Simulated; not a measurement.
# CaFe2As2: which magnetic order is lowest

Does CaFe2As2 prefer parallel or opposed moments?

Method: PBEsol; plane-wave spin-polarised DFT, collinear, PAW, self-consistent single point; PAW set soft_1.

Experimental background.

For CaFe2As2, orthorhombic, antiferromagnetic (earlier neutron work quoted by the paper), “Low energy spin dynamics in the antiferromagnetic phase of CaFe2As2” (2009, arxiv:0902.4492) quotes earlier work: moment (ordered moment per Fe) about 0.8 μB [Literature neutron value, given elsewhere in the paper as roughly 0.8; measured on …].

## (1) The structure

Symmetry: Fmmm, No. 69, orthorhombic system. The conventional cell has a = 5.488 Å, b = 5.495 Å, c = 11.802 Å, α = 90.00°, β = 90.00°, γ = 90.00°. Nearest to Ca lie 8 As at 3.11 Å. Nearest to Fe lie 4 As at 2.45 Å. Nearest to As lie 4 Fe at 2.45 Å and 1 As at 2.92 Å and 4 Ca at 3.11 Å. Farther neighbours are not listed.

## (2) Run 1 (ferro ++)

A self-consistent run from these starting moments shows which magnetic state they lead to.

All moments start parallel, the simplest order.

The input, input.yaml:

```yaml
crystal:
  lattice:
    - [0.0, 2.7476037344, 5.9011939204]
    - [2.7440008356, 0.0, 5.9011939204]
    - [2.7440008356, 2.7476037344, 0.0]
  atoms:
    - { symbol: Ca, position: [0.5, 0.5, 0.5] }
    - { symbol: Fe, position: [0.25, 0.25, 0.25], spin: 2.8 }
    - { symbol: Fe, position: [0.75, 0.75, 0.75], spin: 2.8 }
    - { symbol: As, position: [0.8762355, 0.8762355, 0.1237645] }
    - { symbol: As, position: [0.1237645, 0.1237645, 0.8762355] }
magnetization:
  spin_polarized: true
kpoints:
  mp_grid: { grid: [12, 12, 12] }
hamiltonian:
  xc: pbesol
  pseudopotentials: { kind: paw, paw: { folder: soft_1 }, xc_functional: pbe }
scf:
  occupations: { method: fermi_dirac, width: 0.1 }
  lower_state_search: "off"
checkpoint:
  write: ground.run
  compress: false
  write_wavefunctions: false
  write_every: 100000
```

Run with:

```
dft run input.yaml --threads 4 --pin off --max-ram 8192MiB --backend cpu --events-out ev --progress --plain --runs-dir out
```

Numbers of over 12 decimals in the logs are rounded to 6 here.

The log of the run:

```text
Engine: dft, aarch64-unknown-linux-gnu
Pseudopotentials: kind: paw
Pseudopotential: Ca, paw, valence charge 10, recommended cutoff 420 eV (normal), soft_1/Ca.paw
Pseudopotential: Fe, paw, valence charge 16, recommended cutoff 420 eV (normal), soft_1/Fe.paw
Pseudopotential: As, paw, valence charge 15, recommended cutoff 420 eV (normal), soft_1/As.paw
Functional definition: PBEsol
  exchange = pbesol_x
  correlation = pbesol_c
Crystal: 5 atoms, lattice volume = 88.983 Å³
Basis set: ecut = 420 eV, 1759 PW (Γ)
Bands: 47, of which v1, the nominal top of the filled ones, is band 36 counted from 1 (35 counted from 0)
Symmetry: 8 space group operations
Space group: Fmmm (ITA 69), of the structure as read, at distance tolerance 4.5e-5 Å
Magnetic group: BNS 69.521 (UNI 619), of the structure as read, at distance tolerance 4.5e-5 Å
k-points: 280 of 1728
Non-local potential: Ca, projectors of the file, l = 0: 3, l = 1: 2, l = 2: 2
Non-local potential: Fe, projectors of the file, l = 0: 3, l = 1: 2, l = 2: 3, l = 3: 1
Non-local potential: As, projectors of the file, l = 0: 2, l = 1: 2, l = 2: 3, l = 3: 1
PAW form: soft (Blöchl's): semilocal exchange-correlation on the pseudo side does not see the compensation charge
PAW frozen core: Ca, regenerated for the run's functional, and the local potential with it (the file was generated under x = pbe(κ = 0.804, μ = 0.219515), c = pbe(β = 0.066725))
PAW frozen core: Fe, regenerated for the run's functional, and the local potential with it (the file was generated under x = pbe(κ = 0.804, μ = 0.219515), c = pbe(β = 0.066725))
PAW frozen core: As, regenerated for the run's functional, and the local potential with it (the file was generated under x = pbe(κ = 0.804, μ = 0.219515), c = pbe(β = 0.066725))
PAW one-centre angular grid: Ca, 110 points (default); XC on 64 Gauss nodes
PAW one-centre angular grid: Fe, 590 points (default); XC on 64 Gauss nodes
PAW one-centre angular grid: As, 590 points (default); XC on 64 Gauss nodes
Initial density: superposition of atomic densities (chi_scale 0.1, normalization cell, long waves kept (reshape's long-wave potential 0.02 eV rms))
Starting moments: Σ|m| = 5.6 μB on 2 of 5 sites
Initial wavefunctions: pseudopotential atomic-orbital guess
Functional: x = pbesol(κ = 0.804, μ = 0.123457), c = pbesol(β = 0.046)
SCF iter   1: F=—  HF=-20321.547918 eV  |F-HF|=—  |Δ(HF+E_count)|=         —  Δρ=8.51e-2 (↑2.78e-2 ↓8.51e-2)  dr2=1.35e1  dr2_m=1.36e0  M=3.847 μB ∫|m|=4.124 μB  β_m=0.30  ethr=3.10e-3  ⟨swp⟩=7.9  Hψ=111817  notcnv=0  defer=18
preconditioner: auto → Kerker (q_TF=auto, 2.634 Å⁻¹)  [metal: Δε(μ)=0.001 eV  Ē_g=6.596 eV  σ=0.100 eV  W_gap=0.00  n_scr=32 (ndim 8)  ℏωp=20.8 eV  f_vac=0.000  D(μ)=5.93/eV (n_scr^D=62)]
spin=Collinear: Kerker preconditioning applied to the charge; magnetization (m = ρ↑ − ρ↓) channel mixes plain (no charge-response kernel on spin).
SCF iter   2: F=—  HF=-20320.581427 eV  |F-HF|=—  |Δ(HF+E_count)|=   9.66e-1  Δρ=3.94e-2 (↑3.94e-2 ↓2.94e-2)  dr2=3.82e0  dr2_m=8.43e-2  M=4.824 μB ∫|m|=5.082 μB  β_m=1.00  ethr=3.10e-3  ⟨swp⟩=3.2  Hψ=58300  notcnv=0  defer=715
SCF iter   3: F=—  HF=-20320.241242 eV  |F-HF|=—  |Δ(HF+E_count)|=   3.40e-1  Δρ=1.59e-2 (↑1.42e-2 ↓1.59e-2)  dr2=1.30e0  dr2_m=1.48e-2  M=4.560 μB ∫|m|=4.924 μB  β_m=0.30  ethr=3.10e-3  ⟨swp⟩=2.7  Hψ=41502  notcnv=0  defer=535
SCF iter   4: F=—  HF=-20319.852406 eV  |F-HF|=—  |Δ(HF+E_count)|=   3.89e-1  Δρ=4.61e-3 (↑4.61e-3 ↓4.58e-3)  dr2=4.58e-2  dr2_m=4.72e-3  M=4.721 μB ∫|m|=5.052 μB  β_m=1.00  ethr=1.80e-3  ⟨swp⟩=3.4  Hψ=52174  notcnv=0  defer=543
SCF iter   5: F=—  HF=-20319.846638 eV  |F-HF|=—  |Δ(HF+E_count)|=   5.77e-3  Δρ=5.90e-3 (↑2.72e-3 ↓5.90e-3)  dr2=6.24e-2  dr2_m=3.76e-3  M=4.806 μB ∫|m|=5.141 μB  β_m=1.00  ethr=6.37e-5  ⟨swp⟩=2.1  Hψ=50297  notcnv=0  defer=689
SCF iter   6: F=—  HF=-20319.844425 eV  |F-HF|=—  |Δ(HF+E_count)|=   2.21e-3  Δρ=9.99e-4 (↑9.99e-4 ↓7.47e-4)  dr2=2.79e-3  dr2_m=1.02e-4  M=4.790 μB ∫|m|=5.132 μB  β_m=0.30  ethr=6.37e-5  ⟨swp⟩=2.0  Hψ=46826  notcnv=0  defer=739
SCF iter   7: F=—  HF=-20319.845245 eV  |F-HF|=—  |Δ(HF+E_count)|=   8.19e-4  Δρ=1.30e-3 (↑6.04e-4 ↓1.30e-3)  dr2=2.50e-3  dr2_m=2.33e-4  M=4.775 μB ∫|m|=5.119 μB  β_m=0.30  ethr=3.87e-6  ⟨swp⟩=2.0  Hψ=40750  notcnv=0  defer=739
Mixer restart at iter 7: flushing history
spin-set hold released at iteration 7 (site moments contracting): the magnetisation degrees of freedom join the quasi-Newton model from the next iteration; the mixer history was flushed
SCF iter   8: F=—  HF=-20319.847358 eV  |F-HF|=—  |Δ(HF+E_count)|=   2.11e-3  Δρ=5.90e-4 (↑4.32e-4 ↓5.90e-4)  dr2=7.02e-4  dr2_m=7.65e-5  M=4.783 μB ∫|m|=5.127 μB  β_m=0.56  ethr=3.47e-6  ⟨swp⟩=2.0  Hψ=28352  notcnv=0  defer=739
SCF iter   9: F=—  HF=-20319.850335 eV  |F-HF|=—  |Δ(HF+E_count)|=   2.98e-3  Δρ=1.90e-3 (↑1.10e-3 ↓1.90e-3)  dr2=8.51e-3  dr2_m=1.84e-4  M=4.765 μB ∫|m|=5.112 μB  β_m=0.34  ethr=9.75e-7  ⟨swp⟩=2.0  Hψ=46880  notcnv=0  defer=739  recentre
SCF iter  10: F=—  HF=-20319.849579 eV  |F-HF|=—  |Δ(HF+E_count)|=   7.55e-4  Δρ=3.03e-4 (↑1.63e-4 ↓3.03e-4)  dr2=1.49e-4  dr2_m=2.08e-5  M=4.782 μB ∫|m|=5.128 μB  β_m=0.65  ethr=9.75e-7  ⟨swp⟩=2.0  Hψ=47030  notcnv=0  defer=739
SCF iter  11: F=—  HF=-20319.849715 eV  |F-HF|=—  |Δ(HF+E_count)|=   1.36e-4  Δρ=8.35e-5 (↑4.84e-5 ↓8.35e-5)  dr2=1.16e-5  dr2_m=1.82e-6  M=4.784 μB ∫|m|=5.131 μB  β_m=0.72  ethr=2.06e-7  ⟨swp⟩=3.0  Hψ=47891  notcnv=0  defer=738
SCF iter  12: F=—  HF=-20319.849718 eV  |F-HF|=—  |Δ(HF+E_count)|=   2.23e-6  Δρ=7.41e-5 (↑2.56e-5 ↓7.41e-5)  dr2=7.95e-6  dr2_m=6.52e-7  M=4.785 μB ∫|m|=5.132 μB  β_m=0.80  ethr=1.61e-8  ⟨swp⟩=2.0  Hψ=41248  notcnv=0  defer=742
SCF iter  13: F=—  HF=-20319.849717 eV  |F-HF|=—  |Δ(HF+E_count)|=   5.94e-7  Δρ=1.28e-5 (↑1.20e-5 ↓1.28e-5)  dr2=3.61e-7  dr2_m=8.16e-8  M=4.785 μB ∫|m|=5.132 μB  β_m=0.79  ethr=1.10e-8  ⟨swp⟩=2.0  Hψ=39915  notcnv=0  defer=742
SCF iter  14: F=—  HF=-20319.849717 eV  |F-HF|=—  |Δ(HF+E_count)|=   3.01e-8  Δρ=1.51e-5 (↑1.51e-5 ↓1.42e-5)  dr2=9.18e-7  dr2_m=4.73e-9  M=4.785 μB ∫|m|=5.132 μB  β_m=0.79  ethr=1.39e-10  ⟨swp⟩=3.3  Hψ=64244  notcnv=0
iter 15 met the thresholds in force, and the SCF goes on: an eigenvalue changes by 0.68 meV, over its tolerance of 0.50 meV (output.eigenvalues, Limitations)
SCF iter  15: F=-20319.849717 eV  HF=-20319.849717 eV  |F-HF|=1.36e-8  |Δ(HF+E_count)|=   6.23e-8  Δρ=5.55e-6 (↑1.19e-6 ↓5.55e-6)  dr2=2.77e-8  dr2_m=7.53e-9  M=4.785 μB ∫|m|=5.133 μB  β_m=0.90  ethr=1.39e-10  ⟨swp⟩=2.0  Hψ=69036  notcnv=0
SCF iter  16: F=-20319.849717 eV  HF=-20319.849717 eV  |F-HF|=1.91e-8  |Δ(HF+E_count)|=   6.21e-9  Δρ=3.74e-6 (↑6.63e-7 ↓3.74e-6)  dr2=2.08e-8  dr2_m=2.44e-9  M=4.785 μB ∫|m|=5.133 μB  ethr=3.84e-11  ⟨swp⟩=1.4  Hψ=54774  notcnv=0
SCF 1 converged in 16 iterations: F = -20319.849717 eV  dr2 = 2.08e-8
  greatest PAW one-centre occupation: 1.001 electrons in one spin orbital (limit 2), on the Fe atom at site 2 (counted from 0), in its partial waves of l = 1
SCF converged after 16 iterations
an eigenvalue changed by more than its tolerance at an iteration that met the thresholds in force, so the SCF went on 1 time: the last check found none over its tolerance
Magnetization: 4.7853 μB (38.3927 up, 33.6073 down)
Absolute magnetization: 5.1363 μB (∫|ρ↑−ρ↓|, with the PAW one-centre terms)
Spin contamination: 0.1716 ħ² per cell (⟨S²⟩ above its minimum at these occupations)
Per-site moments (μB) at R_I (Å): [(0.038243, 1.282287), (2.320500, 1.009527), (2.320500, 1.009527), (-0.024412, 1.009527), (-0.024412, 1.009527)]
Free energy (F): -20319.849717 eV
Harris-Foulkes:  -20319.849717 eV  (|F-HF|=1.91e-8)
Internal energy: -20319.707353 eV  (E = F + TS)
E sigma→0 (E₀):  -20319.778535 eV
Entropy (-TS):   -0.142364 eV (-28.473 meV/atom)
Fermi energy:    12.214102 eV
--- Per-component energies (eV) ---
  E_band       = -1136.606800
  E_kinetic    = 1109.642934
  E_local      = -10677.085913  (includes V_loc(G=0)·N_el)
  E_nonlocal   = -103.713331
  E_hartree    = 5038.078177
  E_xc         = -485.780477
  E_vxc        = -588.255871  (∫ρ·V_xc dr)
  E_paw        = -7491.267574  (= ΣΔE_a)
  E_vpaw       = -953.362146  (= ΣTr[D̂ρ^β])
  E_aug_tail   = -0.001948  (compensation charges beyond the density's cutoff)
  E_ewald      = -7711.989280
  E_core_change = 2.410059  (= ΣΔE_core)
  E_smearing   = -0.142364  (= −TS)
  E_closure    = -0.000000  (closes the sum)
  Σ components = -20319.849717   (vs F -20319.849717, Δ=0.00e0)
```

Elapsed: 63 s, on 4 threads of Arm Neoverse V1, shared host; peak memory 1.5 GiB; 4.2 min of CPU time.

Site moment by atom:

| atom | site moment (μB) |
| --- | --- |
| Ca1 | 0.04 |
| Fe2 | 2.32 |
| Fe3 | 2.32 |
| As4 | -0.02 |
| As5 | -0.02 |

The run ends ferromagnetic, with moments up to 2.32 μB.

## (3) Run 2 (antiferro +−)

Opposed moments come next; the k mesh has the same density, so that energies compare.

input.yaml: that of step 2 with these lines changed.

```diff
@@ -8,3 +8,3 @@
     - { symbol: Fe, position: [0.25, 0.25, 0.25], spin: 2.8 }
-    - { symbol: Fe, position: [0.75, 0.75, 0.75], spin: 2.8 }
+    - { symbol: Fe, position: [0.75, 0.75, 0.75], spin: -2.8 }
     - { symbol: As, position: [0.8762355, 0.8762355, 0.1237645] }
@@ -26 +26,6 @@
   write_every: 100000
+output:
+  write_density: true
+  write_potential: true
+  elf: true
+  volumetric_format: npy
```

The log of the run:

```text
[...]
Crystal: 5 atoms, lattice volume = 88.983 Å³
Basis set: ecut = 420 eV, 1759 PW (Γ)
Bands: 47, of which v1, the nominal top of the filled ones, is band 36 counted from 1 (35 counted from 0)
Symmetry: 4 space group operations
[...]
k-points: 280 of 1728 (time reversal used)
[...]
Starting moments: Σ|m| = 5.6 μB on 2 of 5 sites
Starting magnetic order: antiferromagnet; an inversion exchanges its spin sublattices: spin-degenerate at every k-point
[...]
SCF iter   1: F=—  HF=-20321.654009 eV  |F-HF|=—  |Δ(HF+E_count)|=         —  Δρ=7.26e-2 (↑7.26e-2 ↓7.26e-2)  dr2=1.58e1  dr2_m=2.11e0  M=-0.000 μB ∫|m|=3.808 μB  β_m=0.30  ethr=3.10e-3  ⟨swp⟩=7.4  Hψ=111325  notcnv=0  defer=213
[...]
SCF iter  26: F=-20319.803904 eV  HF=-20319.803905 eV  |F-HF|=2.39e-8  |Δ(HF+E_count)|=   1.81e-6  Δρ=3.41e-6 (↑8.42e-7 ↓3.41e-6)  dr2=2.52e-8  dr2_m=1.51e-9  M=-0.000 μB ∫|m|=4.369 μB  ethr=1.41e-11  ⟨swp⟩=1.0  Hψ=83058  notcnv=0
SCF 1 converged in 26 iterations: F = -20319.803904 eV  dr2 = 2.52e-8
[...]
SCF converged after 26 iterations
[...]
Magnetization: -0.0000 μB (36.0000 up, 36.0000 down)
Absolute magnetization: 4.3722 μB (∫|ρ↑−ρ↓|, with the PAW one-centre terms)
[...]
Per-site moments (μB) at R_I (Å): [(-5.818011448234319e-9, 1.282287), (1.970351, 1.009527), (-1.970350, 1.009527), (2.1594201160192152e-7, 1.009527), (2.159420118729254e-7, 1.009527)]
Free energy (F): -20319.803904 eV
[...]
Internal energy: -20319.606122 eV  (E = F + TS)
E sigma→0 (E₀):  -20319.705013 eV
Entropy (-TS):   -0.197783 eV (-39.557 meV/atom)
Fermi energy:    12.285640 eV
[...]
--- Band table (eV; the first three rows and the last of 560) ---
  k-point 0 ↑: bands = [... 32 lower, 11.8661, 11.9462, 11.9470, 12.1521, 12.8935, 12.9715, 13.9022, 13.9026, ... 7 higher]
  k-point 1 ↑: bands = [... 32 lower, 11.6868, 11.9089, 11.9159, 12.1691, 12.8079, 12.9881, 13.8080, 13.8538, ... 7 higher]
  k-point 2 ↑: bands = [... 32 lower, 11.3354, 11.7998, 11.8690, 12.1792, 12.6304, 13.0381, 13.6211, 14.0528, ... 7 higher]
  k-point 279 ↓: bands = [... 32 lower, 10.7821, 12.0418, 12.0432, 12.2523, 12.4366, 12.9735, 13.7204, 14.3891, ... 7 higher]
```

Run time: 3.3 min. Hardware: 4 threads; peak memory 1.6 GiB; 13 min of CPU time.

Site moment by atom:

| atom | site moment (μB) |
| --- | --- |
| Ca1 | 0.00 |
| Fe2 | 1.97 |
| Fe3 | -1.97 |
| As4 | 0.00 |
| As5 | 0.00 |

The run ends antiferromagnetic, with moments up to 1.97 μB, 9.16 meV an atom above the first run in free energy.

Spin density in the ac plane of the conventional cell at fractional y = 0.000, with atoms of Ca and As within 0.2 Å of it.

Values in units of 1e-4 e/Å³, 24 rows by 15 columns, each cell a mean:
```
 0.0  0.0  0.5  0.4  0.3 -0.3 -0.1  0.1  0.0  0.1  1.0  0.1  0.3  0.0  0.0
-0.1  0.1 -0.4  0.3  0.6  0.0 -0.1  0.0  0.1  0.0 -0.3  0.5  0.4 -0.1  0.2
-0.3  0.3 -0.1 -0.5 -0.3 -0.1  0.1  0.0  0.1  0.0 -0.2 -0.6 -0.3  0.1  0.0
 0.0  0.1 -0.2 -0.2  0.1  0.0  0.0  0.1  0.1 -0.1 -0.1  0.0 -0.1  0.1  0.1
 0.1 -0.3  0.2 -0.1 -0.2 -0.3  0.3  0.0 -0.1  0.0 -0.2  0.1  0.4 -0.2  0.3
 0.8  0.1  0.0 -0.7  0.9  0.0 -0.2 -0.3  1.3 -1.5  0.9 -0.2 -1.0  1.6 -1.6
-0.1  0.1  0.3 -0.7  0.4 -0.5  0.6 -0.7  0.8 -1.0  0.6  0.2 -0.3  1.0 -0.6
-0.1 -0.1  0.0  0.3  0.0  0.0  0.0  0.0 -0.3  0.3 -0.2  0.0  0.2 -0.1  0.2
-0.1  0.0 -0.1  0.0  0.1  0.2 -0.1  0.2 -0.2 -0.2  0.0 -0.1  0.1  0.1  0.0
 0.0 -0.1  0.2  0.4  0.8  0.2 -0.3  0.2 -0.1  0.1  0.1  0.5  0.4  0.0 -0.1
-0.1  0.1  0.0 -0.9 -0.7  0.1 -0.1  0.0  0.0  0.0 -0.7 -0.9 -0.2  0.0 -0.1
-0.1  0.0  0.2 -0.3 -0.3 -0.7  0.0 -0.1  0.1  0.2  0.5  0.2 -0.6  0.0  0.1
 0.2  0.0  0.5  0.5  0.3  0.0  0.0  0.0  0.0  0.1  0.8  0.2  0.0 -0.1 -0.2
 0.0  0.1 -0.2  0.1  0.7  0.0  0.1 -0.1  0.1  0.0 -0.3  0.6  0.4 -0.2  0.0
 0.1  0.0 -0.1 -0.5 -0.4 -0.2  0.3 -0.4  0.3  0.0 -0.3 -0.5 -0.1  0.0  0.0
 0.0  0.0 -0.1 -0.1  0.0  0.0  0.2 -0.1  0.0  0.0 -0.3  0.0  0.1  0.0  0.1
 0.1  0.2 -0.4  0.0  0.3  0.4 -0.2  0.1  0.1 -0.2  0.0 -0.1 -0.3  0.2 -0.2
-0.7 -0.3 -0.1  0.7 -0.9  0.1  0.4  0.2 -1.3  1.4 -0.8  0.2  1.0 -1.4  1.7
 0.0 -0.3 -0.2  0.6 -0.3  0.6 -0.4  0.6 -0.9  0.9 -0.6 -0.2  0.3 -0.8  0.7
 0.0  0.0  0.0 -0.2  0.2  0.2  0.0 -0.2  0.1 -0.3  0.1  0.2  0.0  0.3 -0.3
 0.2 -0.3  0.0 -0.1  0.0  0.2  0.0 -0.1  0.0  0.0  0.0  0.0  0.1  0.0 -0.1
 0.3 -0.2  0.2  0.2  0.6  0.1 -0.1  0.0 -0.1  0.1  0.2  0.7  0.5  0.0 -0.2
 0.0  0.0 -0.2 -0.9 -0.8  0.1 -0.1 -0.1  0.0  0.2 -0.6 -0.8 -0.2  0.0  0.0
 0.0  0.0  0.6  0.1  0.0 -0.5  0.1 -0.1  0.1  0.1 -0.1  0.0 -1.0 -0.1  0.0
```
Columns run along a (5.5 Å), rows up along c (11.8 Å), edges of the conventional cell, whose origin can differ from the input's. Atoms in or near the plane, at fractional coordinates: Ca at (0.50, 0.00), Ca at (0.00, 0.50), As at (0.50, 0.38), As at (0.00, 0.88), As at (0.00, 0.12), As at (0.50, 0.62).

Valence density in the ac plane of the conventional cell at fractional y = 0.000, with atoms of Ca and As within 0.2 Å of it. It is the smooth field of the valence electrons, not physical close to the nuclei.

Ten steps, logarithmic in the rise over the least value, from '0' (0 e/Å³) to '9' (30 e/Å³), each cell a mean:
```
110002565410011
531000232100124
962100000000149
852100000000137
221100000000112
111100000001111
000011111111000
000011344210000
000012698410000
000012697310000
431001232110024
653000111000146
652000111100145
320001354210012
000012798410000
000012587310000
000011222110000
000011111111000
111100000001111
431100000000124
962100000000148
862100000000148
321001344200112
100003566410001
```
Columns run along a (5.5 Å), rows up along c (11.8 Å), edges of the conventional cell, whose origin can differ from the input's. Atoms in or near the plane, at fractional coordinates: Ca at (0.50, 0.00), Ca at (0.00, 0.50), As at (0.50, 0.38), As at (0.00, 0.88), As at (0.00, 0.12), As at (0.50, 0.62).

ELF in the ac plane of the conventional cell at fractional y = 0.000, with atoms of Ca and As within 0.2 Å of it. It is the smooth field of the valence electrons, not physical close to the nuclei.

Ten even steps from '_' (0.07) to '@' (0.84), each cell a mean:
```
**++==..__**@@@@@@%%::__--++**
++**##++....++##**::__--####**
__--####--__________::**##++..
..==##**==::..____..--++##++::
++****==--::......::::==++**++
====------::::::::::------====
::::::----==++++++====----::::
....::--++**++==++****==--::..
____..==##**--__..++##**--..__
..____--####==..::**##++..__..
@@##::__==####**####**::__++%%
@@@@**__..--========::__--@@@@
@@@@++__::==++****++--__::%%@@
##++....**##**++**####--__--**
______==####--__..++##++..____
__..::==****==..::**##++--..__
....::--==****++++**++==::::..
::::--------========------::::
++++==----::::::::::----==++++
==++**++--::......::--==****++
__--####==..______..--**##++..
..==####--____....__..++##**::
**####==__::##@@%%++__::**##**
====--..__##@@@@@@@@--__::====
```
Columns run along a (5.5 Å), rows up along c (11.8 Å), edges of the conventional cell, whose origin can differ from the input's. Atoms in or near the plane, at fractional coordinates: Ca at (0.50, 0.00), Ca at (0.00, 0.50), As at (0.50, 0.38), As at (0.00, 0.88), As at (0.00, 0.12), As at (0.50, 0.62).

## (4) Run 3 (antiferro q=(1/2,0,1/2) +−−+)

Wavevectors q are in fractions of the reciprocal vectors of the first cell as typed.

The cell is doubled to 10 atoms to hold this order.

input.yaml, the sections that differ from step 3:

```yaml
crystal:
  lattice:
    - [0.0, 5.4952074688, 11.8023878408]
    - [2.7440008356, 0.0, 5.9011939204]
    - [2.7440008356, 5.4952074688, 5.9011939204]
  atoms:
    - { symbol: Ca, position: [0.0, 0.5, 0.5] }
    - { symbol: Ca, position: [0.5, 0.5, 0.5] }
    - { symbol: Fe, position: [0.0, 0.25, 0.25], spin: 2.8 }
    - { symbol: Fe, position: [0.5, 0.25, 0.25], spin: -2.8 }
    - { symbol: Fe, position: [0.0, 0.75, 0.75], spin: -2.8 }
    - { symbol: Fe, position: [0.5, 0.75, 0.75], spin: 2.8 }
    - { symbol: As, position: [0.3762355, 0.8762355, 0.1237645] }
    - { symbol: As, position: [0.8762355, 0.8762355, 0.1237645] }
    - { symbol: As, position: [0.6237645, 0.1237645, 0.8762355] }
    - { symbol: As, position: [0.1237645, 0.1237645, 0.8762355] }
kpoints:
  mp_grid: { grid: [6, 12, 12] }
# magnetization, hamiltonian, scf, checkpoint: as in step 3
# output: removed
```

The log of the run:

```text
[...]
Free energy (F): -40639.923409 eV
[...]
Internal energy: -40639.684630 eV  (E = F + TS)
E sigma→0 (E₀):  -40639.804019 eV
Entropy (-TS):   -0.238779 eV (-23.878 meV/atom)
Fermi energy:    12.203661 eV
[...]
[key lines of the parts left out:]
SCF converged after 19 iterations
Magnetization: 0.0000 μB (72.0000 up, 72.0000 down)
```

Run time: 84 s. Hardware: 4 threads; peak memory 2.7 GiB.

Site moment by atom:

| atom | site moment (μB) |
| --- | --- |
| Ca1 | 0.00 |
| Ca2 | 0.00 |
| Fe3 | 2.11 |
| Fe4 | -2.11 |
| Fe5 | -2.11 |
| Fe6 | 2.11 |
| As7 | 0.00 |
| As8 | 0.00 |
| As9 | 0.00 |
| As10 | 0.00 |

The run ends antiferromagnetic, with moments up to 2.11 μB, 22.4 meV an atom below the first run in free energy.

[end of part 1 of 2]

[Logs and program files are shortened in this print: banners, set-up blocks, solver, clock and traceback lines can be left out without a mark of their own.]

[Logs are printed without paths, hosts, clocks, repeated set-up lines and the standing remarks that a program may print on its own settings, such as how far it seeks lower states.]

[Hosts, paths, dates, database ids (printed as entryN), source tags and the programs' standing remarks are cut or masked in the printed files.]

[Where a cell is said to come from a database of computed structures, the database is the Materials Project.]
